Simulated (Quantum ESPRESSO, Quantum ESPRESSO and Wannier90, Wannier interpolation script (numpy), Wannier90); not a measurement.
## FeCo: cost and accuracy of the Hall conductivities

Cheaper and tighter settings are run for FeCo. Which results move, and what do they cost?

Calculated with Quantum ESPRESSO and Wannier90; PBE, plane waves, spinors with spin–orbit coupling; Wannier interpolation.

**1. The structure**

Symmetry: Pm-3m, No. 221, cubic system. The conventional cell has a = 2.857 Å, b = 2.857 Å, c = 2.857 Å, α = 90.00°, β = 90.00°, γ = 90.00°. Fe has 8 Co at 2.47 Å nearest. Co has 8 Fe at 2.47 Å nearest. Farther neighbours are not listed.

The cell is taken from the Crystallography Open Database. 

**2. The state with spin–orbit coupling, Quantum ESPRESSO**

Anomalous and spin Hall currents need spin–orbit coupling here, so the states are spinors from the start. The run fixes the density and the energy scale for the windows of the Wannier step. With the coupling on, the direction of the moments lowers the symmetry and decides which components may be finite.

Starting order: parallel moments, majority spin along (0.00, 0.00, 1.00).

scf.in

```
&control
  calculation = 'scf', prefix = 'w', outdir = './tmp', pseudo_dir = './pseudo'
/
&system
  ibrav = 0, nat = 2, ntyp = 2
  ecutwfc = 72
  occupations = 'smearing', smearing = 'fd', degauss = 0.003675
  nbnd = 55
  noncolin = .true., lspinorb = .true.
  starting_magnetization(1) = 0.262, angle1(1) = 0.0000, angle2(1) = 0.0000
  starting_magnetization(2) = 0.159, angle1(2) = 0.0000, angle2(2) = 0.0000
/
&electrons
  conv_thr = 1e-09, mixing_beta = 0.4, mixing_mode = 'plain', electron_maxstep = 100
/
CELL_PARAMETERS angstrom
 2.85700000 0.00000000 0.00000000
 0.00000000 2.85700000 0.00000000
 0.00000000 0.00000000 2.85700000
ATOMIC_SPECIES
 Fe 1.0 Fe.upf
 Co 1.0 Co.upf
ATOMIC_POSITIONS crystal
 Fe 0.50000000 0.50000000 0.50000000
 Co 0.00000000 0.00000000 0.00000000
K_POINTS automatic
 6 6 6 0 0 0
```

Started as:

```
$ OMP_NUM_THREADS=1 mpirun -n 8 pw.x -nk 8 -in scf.in > scf.out
```

The log of the run:

```text
[excerpt: banner, timings and solver notes left out]
Program PWSCF v.7.5 starts
     bravais-lattice index     =            0
     lattice parameter (alat)  =       5.3989  a.u.
     unit-cell volume          =     157.3719 (a.u.)^3
     number of atoms/cell      =            2
     number of atomic types    =            2
     number of electrons       =        33.00
     number of Kohn-Sham states=           55
[...]
Called by *egterg:
     Called by h_psi:
                                        0.00s GPU  (     208 calls)
     General routines
     Parallel routines
=------------------------------------------------------------------------------=
   JOB DONE.
=------------------------------------------------------------------------------=
=------------------------------------------------------------------------------=
   JOB DONE.
=------------------------------------------------------------------------------=
[key lines of the parts left out:]
total magnetization       =    -0.00     0.00     4.78 Bohr mag/cell
!    total energy              =    -556.65403073 Ry
the Fermi energy is    18.2482 ev
convergence has been achieved in  12 iterations
```

Run time: 15 s. Hardware: 8 MPI ranks of Arm Neoverse V2, shared host.

Numbers from this step:

```
Fermi energy           : 18.25 eV
magnetization          : 0, 0, 4.78 μB
absolute magnetization : 5.02 μB
```

The run ends ferromagnetic, in the typed pattern.

**3. States on the Wannier mesh**

This interface needs every point of a uniform mesh, without symmetry, and many empty states for the outer window.

nscf.in

```
&control
  calculation = 'nscf', prefix = 'w', outdir = './tmp', pseudo_dir = './pseudo', verbosity = 'low'
/
&system
  ibrav = 0, nat = 2, ntyp = 2
  ecutwfc = 72
  occupations = 'smearing', smearing = 'fd', degauss = 0.003675
  nbnd = 90
  noncolin = .true., lspinorb = .true.
  starting_magnetization(1) = 0.262, angle1(1) = 0.0000, angle2(1) = 0.0000
  starting_magnetization(2) = 0.159, angle1(2) = 0.0000, angle2(2) = 0.0000
  nosym = .true., noinv = .true.
/
&electrons
  conv_thr = 1e-09, mixing_beta = 0.4, mixing_mode = 'plain', electron_maxstep = 100, diago_full_acc = .true.
/
CELL_PARAMETERS angstrom
 2.85700000 0.00000000 0.00000000
 0.00000000 2.85700000 0.00000000
 0.00000000 0.00000000 2.85700000
ATOMIC_SPECIES
 Fe 1.0 Fe.upf
 Co 1.0 Co.upf
ATOMIC_POSITIONS crystal
 Fe 0.50000000 0.50000000 0.50000000
 Co 0.00000000 0.00000000 0.00000000
K_POINTS crystal
64
 0.0000000000 0.0000000000 0.0000000000 0.01562500
 0.0000000000 0.0000000000 0.2500000000 0.01562500
 0.0000000000 0.0000000000 0.5000000000 0.01562500
 ... (the rest of the uniform mesh)
```

Started as:

```
$ OMP_NUM_THREADS=1 mpirun -n 8 pw.x -nk 8 -in nscf.in > nscf.out
```

The log of the run:

```text
[excerpt: banner, timings and solver notes left out]
[banner, memory and clock lines left out]
     bravais-lattice index     =            0
     lattice parameter (alat)  =       5.3989  a.u.
     unit-cell volume          =     157.3719 (a.u.)^3
     number of atoms/cell      =            2
     number of atomic types    =            2
     number of electrons       =        33.00
     number of Kohn-Sham states=           90
     kinetic-energy cutoff     =      72.0000  Ry
     charge density cutoff     =     288.0000  Ry
[...]
45.4941  45.6843  48.3085  49.1279  49.9288  49.9553  50.3143  50.3414
    51.7428  51.8451  52.3837  52.4813  55.0194  55.4182  58.5167  58.9324
    59.4362  59.4616  59.9069  59.9321  65.0077  65.0204  65.5790  65.5948
    69.1493  69.4376  69.5094  69.9308  70.0324  70.0963  70.4825  70.4919
    71.1687  71.1757
     the Fermi energy is    18.1326 ev
     (compare with:    18.2482 eV, computed in scf)
     XML data file, pseudopotentials, collected wavefunctions
                                        0.00s GPU  (     233 calls)
                                        0.00s GPU  (     233 calls)
```

It took 25 s on 8 MPI ranks; 3.4 min of CPU time.

**4. The interface to Wannier90**

Overlaps between neighbouring points give spreads and the position operator; the spin matrices serve the spin current.

pw2wan.in

```
&inputpp
  outdir = './tmp', prefix = 'w', seedname = 'w'
  write_mmn = .true., write_amn = .true., write_spn = .true., spn_formatted = .true.
/
```

Started as:

```
$ OMP_NUM_THREADS=1 mpirun -n 8 pw2wannier90.x -in pw2wan.in > pw2wannier90.out
```

The log of the run:

```text
[excerpt: banner, timings and solver notes left out]
[banner, memory and clock lines left out]
     Reading nscf_save data
     ./tmp/w.save/
     IMPORTANT: XC functional enforced from input :
     Exchange-correlation= PBE
                           (   1   4   3   4   0   0   0)
     Any further DFT definition will be discarded
     Please, verify this is what you really want
     Reading collected, re-writing distributed wavefunctions
      Spin CASE ( non-collinear )
  Wannier mode is: standalone
  -----------------
  *** Reading nnkp
  -----------------
[...]
0.500000    0.500000    0.500000  1  1  1    1.000000
[... cut ...]
  *** Compute  A projections
  Number of local k points =       64
  AMN calculated
  ---------------
  *** Compute  M
  ---------------
  Number of local k points =       64
  MMN calculated
  ------------------
  *** Compute  Spin
  ------------------
  Number of local k points =       64
  SPIN calculated
  *** Orbital terms are not computed
  *** SHC terms are not computed
  ----------------
  *** Write bands
  ----------------
  *** Plot info is not printed
  *** Parity info is not printed
  ------------
  *** Stop pp
  ------------
     Internal routines:
     Internal routines:
```

It took 8.9 s on 8 MPI ranks.

**5. Wannier90**

The subspace is chosen for smoothness across the zone with the frozen states kept; with no localisation steps the functions are the projections of the trial orbitals on that subspace.

w.win

```
num_wann = 36
num_bands = 74
exclude_bands = 1-16
dis_win_max = 66.05
dis_froz_max = 20.25
dis_num_iter = 100
dis_conv_tol = 1e-7
dis_mix_ratio = 0.8
num_iter = 0
conv_tol = 1e-6
conv_window = 4
num_print_cycles = 50
guiding_centres = true
spinors = true
spn_formatted = true
write_u_matrices = true
begin projections
f=0.500000,0.500000,0.500000:s;p;d
f=0.000000,0.000000,0.000000:s;p;d
end projections
begin unit_cell_cart
ang
 2.85700000 0.00000000 0.00000000
 0.00000000 2.85700000 0.00000000
 0.00000000 0.00000000 2.85700000
end unit_cell_cart
begin atoms_frac
Fe 0.50000000 0.50000000 0.50000000
Co 0.00000000 0.00000000 0.00000000
end atoms_frac
mp_grid = 4 4 4
begin kpoints
 0.0000000000 0.0000000000 0.0000000000
 0.0000000000 0.0000000000 0.2500000000
 0.0000000000 0.0000000000 0.5000000000
 ... (the rest of the uniform mesh)
end kpoints
```

Started as:

```
$ OMP_NUM_THREADS=1 mpirun -n 8 wannier90.x w > wannier90.out
```

The log of the run:

```text
[excerpt: banners, tables of k-points and intermediate centres left out]
                                    SYSTEM
                                    ------
                              Lattice Vectors (Ang)
                    a_1     2.857000   0.000000   0.000000
                    a_2     0.000000   2.857000   0.000000
                    a_3     0.000000   0.000000   2.857000
                   Unit Cell Volume:      23.32012  (Ang^3)
                        Reciprocal-Space Vectors (Ang^-1)
                    b_1     2.199225   0.000000   0.000000
[...]
 All done: wannier90 exiting
```

Read from the output:

```
gauge-invariant spread : 19.60 Å²
diagonal spread        : 1.90e-5 Å²
off-diagonal spread    : 16.12 Å²
total spread           : 35.72 Å²
```

Interpolated by postw90 (geninterp) along a path through the zone, the model misses the run's bands near the Fermi energy by 19 meV r.m.s. (387 meV at most).

**6. Sums over the zone**

Now the model is summed over the zone. Several meshes show the convergence; the finer ones use the symmetry of the state to skip equivalent points.

A script takes Wannier90's subspace and gauge as they are, with no iterations of its own, and reads the exact spin matrices. Pairs of states closer than 0.02 eV are damped in the spin and orbital sums (the key broadening serves the optics alone). Meshes are rounded to multiples of the Wannier mesh, and the results are averaged over the point group, which imposes its zeros and equalities. The key l_leaves_out drops the listed p shells from the orbital operator. Vectors are given as (σ_yz, σ_zx, σ_xy). The axis is that of the majority spin, which the programs print as a positive magnetization (up less down electrons); the magnetic moment of electrons points against their spin, so papers that count along it give the other sign.

berry.in

```
seed = w
model = wannier90
reduce_mesh = true
fermi_energy = 18.24819
temperature = 300
threads = 8
electrons = 17
moments = 0.000 -0.000 2.974  -0.000 0.000 1.895
meshes = 36 36 36  72 72 72  108 108 108
outer_window = 9.08 66.05
frozen_window = 9.08 20.25
l_leaves_out = 2 5  # p shells of the metals
broadening = 0.1
plane = -0.5 -0.0 -0.5  1 0 0  0 0 1
plane_points = 61
node_window = 0.2
node_mesh = 14
```

Started as:

```
$ python berry.py berry.in
```

The log of the run:

```text
Wannier interpolation of Berry-phase quantities

 bands 74, functions 36, k-points 64 (4 4 4), neighbours 6
 states in the outer window: 61 to 73; frozen: 20 to 24
 subspace: Omega_I = 19.5993 A^2 [...]; least singular value of the projections 2.53e-01; [...]; share on the trial orbitals 0.9817
 total spread 35.7219 A^2
   n      centre (A)                     spread (A^2)
   1    1.4285    1.4285    1.4285     1.6245
   2    1.4285    1.4285    1.4285     1.6670
   3    1.4285    1.4285    1.4285     1.5608
   4    1.4285    1.4285    1.4285     1.6296
   5    1.4285    1.4285    1.4285     1.5693
   6    1.4285    1.4285    1.4285     1.6297
[...]
sums are averaged over 16 operations of the point group (8 with time reversal)
 Fermi level of the model for 17 electrons at 300 K: 18.3903 eV (+142 meV from the typed one)
 model ready after 7 s

 anomalous Hall conductivity at the Fermi level (S/cm)
   mesh            T = 0: yz          zx          xy    |  T: yz          zx          xy       seconds   points summed
   36   36   36          0.0         0.0      -161.7  |         0.0         0.0      -181.0      14.0     46656
   72   72   72          0.0         0.0      -304.3  |         0.0         0.0      -266.4      10.6     35200
  108  108  108          0.0         0.0      -209.3  |         0.0         0.0      -248.1      27.9     94080
 mesh 36 36 36: spin Hall z:xy x:yz y:zx     -31.1     590.2     598.4; orbital    1696.5    1660.6    1609.7; Nernst   0.000   0.000   0.240
 mesh 72 72 72: spin Hall z:xy x:yz y:zx     -37.1     509.9     596.0; orbital    1704.0    1665.7    1618.5; Nernst   0.000   0.000   0.849
 mesh 108 108 108: spin Hall z:xy x:yz y:zx     -35.5     487.3     590.8; orbital    1690.4    1658.3    1616.7; Nernst   0.000   0.000   0.525
 largest part removed by the averaging on the shifted mesh 36 36 36 (noise of model and mesh): ahc 2, shc 38, ohc 21

 at the Fermi level, T = 300 K: states below 17.000, density of states 1.150 /eV a cell
 anomalous Nernst conductivity yz zx xy (A/(m K)):     0.000     0.000     0.525
 plasma energies xx yy zz (eV):    6.566    6.566    6.494
 spin moment of the model (muB):    0.000    0.000    4.642
 orbital moment about the atoms (muB):   0.0000   0.0000   0.1476
 spin Hall conductivity ((hbar/e) S/cm); rows current, columns field
   x         0.0        0.0        0.0
             0.0        0.0      487.3
             0.0     -590.8        0.0
   y         0.0        0.0     -487.3
             0.0        0.0        0.0
           590.8        0.0        0.0
   z         0.0      -35.5        0.0
            35.5        0.0        0.0
             0.0        0.0        0.0
 orbital (atom-centred) Hall conductivity ((hbar/e) S/cm); rows current, columns field
   x         0.0        0.0        0.0
             0.0        0.0     1658.3
             0.0    -1616.7        0.0
   y         0.0        0.0    -1658.3
             0.0        0.0        0.0
          1616.7        0.0        0.0
   z         0.0     1690.4        0.0
         -1690.4        0.0        0.0
             0.0        0.0        0.0
[...]
curvature map on 61 x 61 points: largest |Omega| x y z (A^2)      157.1        0.0       55.3

 touching points of neighbouring bands within 0.2 eV: 10 found (4 s; the search isn't exhaustive)
    k (fractional)              lower band  E-EF (eV)  Chern number
  -0.0129   0.3726   0.0000       19       0.007 line or unresolved
   0.3726  -0.0129   0.0000       19       0.007 line or unresolved
   0.0282  -0.3501   0.0000       19       0.095 line or unresolved
  -0.3501   0.0282   0.0000       19       0.095 line or unresolved
   0.4489   0.0000  -0.0196       20      -0.163       +1
   0.0000   0.4489  -0.0196       20      -0.163       +1
   0.3684  -0.0142   0.0000       19       0.023 line or unresolved
  -0.0142   0.3684   0.0000       19       0.023 line or unresolved
   0.4489   0.0000   0.0196       20      -0.163       -1
   0.0000   0.4489   0.0196       20      -0.163       -1

 done after 68 s
```

Wall time 68 s (8 threads); peak memory 0.37 GiB.

Counting electrons on the dense mesh moves the Fermi energy by +142 meV from the typed one; the mesh and smearing of the self-consistent run and the miss of the model all enter. All sums of the script use the moved value.

The model follows the run's bands within 1.5 eV of the Fermi energy to 19 meV r.m.s. and 387 meV at worst, inside the 50 and 400 meV that were set as limits.

On the meshes from coarse to fine the Hall conductivity along the spin axis at 300 K reads -181, -266 and -248 S/cm. The last step changes it by about 7 %.

On the meshes from coarse to fine the spin Hall component z:xy at 300 K reads -31, -37 and -36 (hbar/e) S/cm. The last step changes it by about 5 %.

T = 300 K, mesh [108, 108, 108]. The anomalous Hall conductivity, xy by shift of the Fermi energy, zero at the neutral filling:

shift of the Fermi energy (eV), anomalous Hall conductivity, xy (S/cm) and a bar from the least value:
```
    -1.50        588 ###########################
    -1.40        -92 #############
    -1.35       -227 ###########
    -1.25       -465 ######
    -1.20       -480 ######
    -1.10       -287 #########
    -1.00       -222 ###########
    -0.95       -142 ############
    -0.85        -99 #############
    -0.75          6 ###############
    -0.70         32 ################
    -0.60        -45 ##############
    -0.55        -51 ##############
    -0.45        -87 #############
    -0.35        -94 #############
    -0.30       -134 ############
    -0.20       -310 #########
    -0.10       -192 ###########
    -0.05       -204 ###########
     0.00       -248 ##########
     0.05       -264 ##########
     0.10       -202 ###########
     0.20        -92 #############
     0.30       -186 ###########
     0.35       -317 #########
     0.45       -760 
     0.55       -765 
     0.60       -480 ######
     0.70       -590 ###
     0.75        -96 #############
     0.85        600 ###########################
     0.95        642 ############################
     1.00        685 #############################
     1.10        752 ##############################
     1.20         47 ################
     1.25        185 ###################
     1.35        188 ###################
     1.40        182 ###################
     1.50       -270 ##########
```

T = 300 K, mesh [108, 108, 108]. Table of spin Hall conductivity, z:xy by shift of the Fermi energy, zero at the neutral filling:

```tsv
shift of the Fermi energy (eV)	spin Hall conductivity, z:xy ((hbar/e) S/cm)
-1.50	292
-1.35	217
-1.20	146
-1.05	164
-0.95	83.6
-0.80	20.6
-0.65	25.8
-0.50	23.3
-0.35	23.7
-0.20	-33.1
-0.05	-37.2
0.00	-35.5
0.05	-26.7
0.20	121
0.35	-40.2
0.50	84.7
0.65	124
0.80	378
0.95	437
1.05	246
1.20	65.7
1.35	159
1.50	295
```

**7. SCF on spinors, Quantum ESPRESSO**

The chain is run anew with the cutoff, the self-consistent mesh, the Wannier mesh and the top of the frozen window raised together, so their effects aren't told apart.

Starting order: parallel moments, majority spin along (0.00, 0.00, 1.00).

scf.in: that of step 2 with these lines changed.

```diff
@@ -5,3 +5,3 @@
   ibrav = 0, nat = 2, ntyp = 2
-  ecutwfc = 72
+  ecutwfc = 82
   occupations = 'smearing', smearing = 'fd', degauss = 0.003675
@@ -26,2 +26,2 @@
 K_POINTS automatic
- 6 6 6 0 0 0
+ 7 7 7 0 0 0
```

Started as:

```
$ OMP_NUM_THREADS=1 mpirun -n 8 pw.x -nk 8 -in scf.in > scf.out
```

The log of the run:

```text
[excerpt: banner, timings and solver notes left out]
[banner, memory and clock lines left out]
     bravais-lattice index     =            0
     lattice parameter (alat)  =       5.3989  a.u.
     unit-cell volume          =     157.3719 (a.u.)^3
     number of atoms/cell      =            2
     number of atomic types    =            2
     number of electrons       =        33.00
[...]
xc contribution           =     -91.64716918 Ry
     ewald contribution        =    -367.21606944 Ry
     total magnetization       =     0.00    -0.00     4.55 Bohr mag/cell
     absolute magnetization    =     4.89 Bohr mag/cell
     convergence has been achieved in  12 iterations
     XML data file, charge density, pseudopotentials, collected wavefunctions
                                        0.00s GPU  (     205 calls)
                                        0.00s GPU  (     205 calls)
[key lines of the parts left out:]
!    total energy              =    -556.69030473 Ry
the Fermi energy is    18.4146 ev
```

Wall time 14 s (8 MPI ranks).

This step gave:

```yaml
fermi_energy: 18.41 eV
magnetization: 0, 0, 4.55 μB
absolute_magnetization: 4.89 μB
```

The run ends ferromagnetic, in the typed pattern.

Against the run before, the free energy moves by -247 meV an atom.

[end of part 1 of 2]

[Logs and program files are shortened in this print: banners, set-up blocks, solver, clock and traceback lines can be left out without a mark of their own.]

[Logs are printed without paths, hosts, clocks, repeated set-up lines and the standing remarks that a program may print on its own settings, such as how far it seeks lower states.]

[Hosts, paths, dates, database ids (printed as entryN), source tags and the programs' standing remarks are cut or masked in the printed files.]

[Where a cell is said to come from a database of computed structures, the database is the Materials Project.]

[Lattice constants of own cells that a recipe calls measured were typed without a cited source.]
